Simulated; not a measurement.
# Charge state 0 of Ga_Ba in BaBr2 (Pnma), part 2 of 2

One charge state (0) of a substitutional impurity in BaBr2 (Pnma), run in a cell of 48 host atoms with 1 Ba taken out and 1 Ga put in.

Plane-wave PAW DFT, PBEsol; relaxation and single points of a defect supercell.

So far. Step 3 (Levels and charges at this geometry): Under PBEsol at one point at (¼, ¼, ¼), the highest filled state is spin up, spread over 5 of 48 atoms, and the lowest empty one, 0.40 eV above it, is spin down, spread over 5 of 48 atoms.

## Step 3: Levels and charges at this geometry (continued)

ELF in the ac plane at fractional y = 0.625, through the centre, with atoms of Ba and Br and Ga within 0.45 Å of it. It is the smooth field of the valence electrons, not physical close to the nuclei.

Ten even steps from '0' (0.01) to '9' (0.88), each cell a mean:
```
36984000000379996116993389720000389999513896
02896100002898799417960059840001796249824992
25995100004982049615983389830002894019823895
99973000004993159613899999620001798579722799
87520000001699899401478886300000368998401478
22221000000157875100012321000000013432000122
47887300134322210000000110000002454431000001
99789711588885200000123344200037899986300005
95038822899899610000233345510058986799610028
94028824993159830001221124420069930299720028
99789615981039840001220213310059940399610005
48997205996589830001220013210027998998300111
11331003799998510134432222100004799974114664
73000000256775102688874211000000245530158999
97300000001111026997897310000000001101489879
98510001211000048961179610000123210002798204
98500146776420048950179720013688863002798204
98300489999861027986799610148999997201699879
85102799558983003789997400279943798400268999
31003897005984000245652000379800498500024565
00002798227983000001100000269943798300000010
32101589999961000000023431037999985100000012
88620158998620000001578874103788631110000357
99962014553113431015899998410232125775102799
```
Columns run along a (16.3 Å), rows up along c (9.8 Å). Atoms in or near the plane, at fractional coordinates: Ba at (0.32, 0.87), Ba at (0.06, 0.61), Br at (0.20, 0.17), Br at (0.45, 0.32), Br at (0.01, 0.92), Br at (0.25, 0.56), Ba at (0.80, 0.89), Ga at (0.52, 0.55), Br at (0.70, 0.18), Br at (0.95, 0.32), Br at (0.52, 0.93), Br at (0.78, 0.58).

## Step 4: One more run at this charge

The same structure is run with another model, to see what that does to the forces and levels; the change is named below.

The input, q0_M1.try1/input.yaml:

```yaml
crystal:
  lattice:
    - [16.30121707, 0.0, 0.0]
    - [8.15060853, 9.81140198, 0.0]
    - [0.0, 0.0, 9.82773325]
  atoms:
    - { symbol: Ba, position: [0.06031691, 0.12708865, 0.89089681] }
    - { symbol: Ba, position: [0.31965132, 0.62468385, 0.87001831] }
[... 3 atom lines left out ...]
    - { symbol: Ba, position: [0.32395238, 0.10656454, 0.61816266] }
[... 7 atom lines left out ...]
    - { symbol: Br, position: [0.44558316, 0.62507065, 0.31903743] }
[... 1 atom line left out ...]
    - { symbol: Br, position: [0.32172968, 0.83806385, 0.64849279] }
[... 5 atom lines left out ...]
    - { symbol: Br, position: [0.50960021, 0.83780169, 0.44518985] }
[... 6 atom lines left out ...]
    - { symbol: Ga, position: [0.52156163, 0.62487398, 0.54728134] }
[... 5 atom lines left out ...]
    - { symbol: Br, position: [0.54859597, 0.8872775, 0.84466751] }
    - { symbol: Br, position: [0.81103151, 0.36221911, 0.84452653] }
[... 2 atom lines left out ...]
    - { symbol: Br, position: [0.53436732, 0.41313758, 0.64851757] }
[... 3 atom lines left out ...]
    - { symbol: Br, position: [0.51781035, 0.62546008, 0.92588028] }
[... 1 atom line left out ...]
    - { symbol: Br, position: [0.72256465, 0.41248675, 0.44678935] }
[... 2 atom lines left out ...]
    - { symbol: Br, position: [0.77930657, 0.62618364, 0.57959157] }
  host:
    repeats: [2, 1, 1]
    atoms:
      - { symbol: Ba, position: [0.12249383, 0.125, 0.88236492] }
      - { symbol: Ba, position: [0.62249383, 0.625, 0.88236492] }
      # ... 22 more atoms of the perfect host
basis:
  ecutwfc: 420
  xc_grid: 2
hamiltonian:
  xc: pbesol
  pseudopotentials: { kind: nc, accuracy: standard }
kpoints:
  mp_grid: { grid: [1, 1, 1], shift: [0.25, 0.25, 0.25] }
magnetization:
  spin_polarized: true
  initial_magnetization: 1
  spin_locking: { lock_magnetization: hard }
scf:
  occupations: { method: cold, width: 0.025 }
  max_iter: 100
output:
  forces: true
  eigenvalues: true
  charged_corrections:
    epsilon: [3.83, 3.85, 3.88]
    static_epsilon: [11.31, 10.18, 11.19]
    defect_position: [0.561384, 0.625, 0.616594]
```

The run is started by

```
$ dft run input.yaml --threads 4 --pin off --max-ram 6594MiB --backend cpu --events-out ev --progress --plain --runs-dir out
```

The job ended after 66 s (4 threads of Arm Neoverse V1, shared host; peak memory 3.6 GiB; 4.4 min of CPU time).

The change under test: scf.occupations.method = "cold" (was "fixed"), scf.occupations.width = 0.025 and hamiltonian.pseudopotentials = {"kind": "nc", "accuracy": "standard"}. Keys that steer the run, such as step limits, occupations and the start, can differ too, as the input shows.

With another functional, other potentials or another cell content the total energies don't compare. The largest force component is 0.097 eV/Å, against 0.004 at the end of the first run.

## Step 5: One more run at this charge

q0_M1.try2/input.yaml, as its differences from q0_M1.try1/input.yaml of step 4:

```diff
@@ -40,5 +40,5 @@
   xc: pbesol
-  pseudopotentials: { kind: nc, accuracy: standard }
+  dispersion: d4
 kpoints:
-  mp_grid: { grid: [1, 1, 1], shift: [0.25, 0.25, 0.25] }
+  mp_grid: { grid: [1, 1, 1], shift: [0.0, 0.0, 0.0] }
 magnetization:
@@ -48,3 +48,3 @@
 scf:
-  occupations: { method: cold, width: 0.025 }
+  occupations: { method: fixed }
   max_iter: 100
```

It took 36 s on 4 threads; peak memory 2.5 GiB.

The change under test: kpoints.mp_grid.shift = [0.0, 0.0, 0.0] (was [0.25, 0.25, 0.25]) and hamiltonian.dispersion = "d4". Keys that steer the run, such as step limits, occupations and the start, can differ too, as the input shows.

With another functional, other potentials or another cell content the total energies don't compare. The largest force component is 0.068 eV/Å, against 0.004 at the end of the first run.

## Step 6: What came out

```json
{
  "charge": "0",
  "total moment": "1.00 μB, locked in the input",
  "energy gained in the first finished relaxation of this state as set up": "1.03 eV, from the randomly displaced start",
  "largest displacement from the ideal sites": "0.95 Å",
  "neighbours of Ga29": "Br 2.56, Br 2.76, Br 2.77, Br 2.78, Br 2.78, Br 3.72 Å",
  "move of Ga29 off its site": "0.95 Å",
  "highest filled state at the first k-point": "spin up, spread over 5 of 48 atoms",
  "lowest empty state at the first k-point": "0.40 eV above it, spin down, spread over 5 of 48 atoms",
  "largest moment in an atom's sphere": "0.27 μB on Ga29",
  "largest contact hyperfine coupling": "6142 MHz (69Ga, Ga29)"
}
```

**Reading.** At charge 0 the cell relaxes by 1.03 eV from its start (a figure that depends in part on that start) in its first finished relaxation; after the last one (PBEsol) atoms stand up to 0.95 Å from the ideal sites; at the first k-point the highest filled state is spread over 5 of 48 atoms and the lowest empty one lies 0.40 eV above it. place-levels (PBEsol) holds charge 0 at 1 μB, and puts (+1/0) at 1.74 eV above the valence top, with a gap of 4.11 eV. The energy fell by 1.030 eV from the randomly displaced start; against the sites as typed, Ga29 ends farthest off, by 0.95 Å, once the mean shift is taken out. Ga29 ends 0.95 Å from where it was put, so the defect's name tells the start alone. What this leaves open: one k-point off the zone centre stands for the whole zone; PBEsol makes the gap too small and tends to spread out bound carriers; spin–orbit coupling, which can matter with heavy atoms, is left out.

[Logs are printed without paths, hosts, clocks, repeated set-up lines and the standing remarks that a program may print on its own settings, such as how far it seeks lower states.]

[Hosts, paths, dates, database ids (printed as entryN), source tags and the programs' standing remarks are cut or masked in the printed files.]

[A defect's name tells the site on which it was built; relaxed atoms can leave that site.]

[For some hosts the program warned that the k-mesh of the response run may be too coarse for force constants and the static dielectric constant; such warnings are not shown here.]
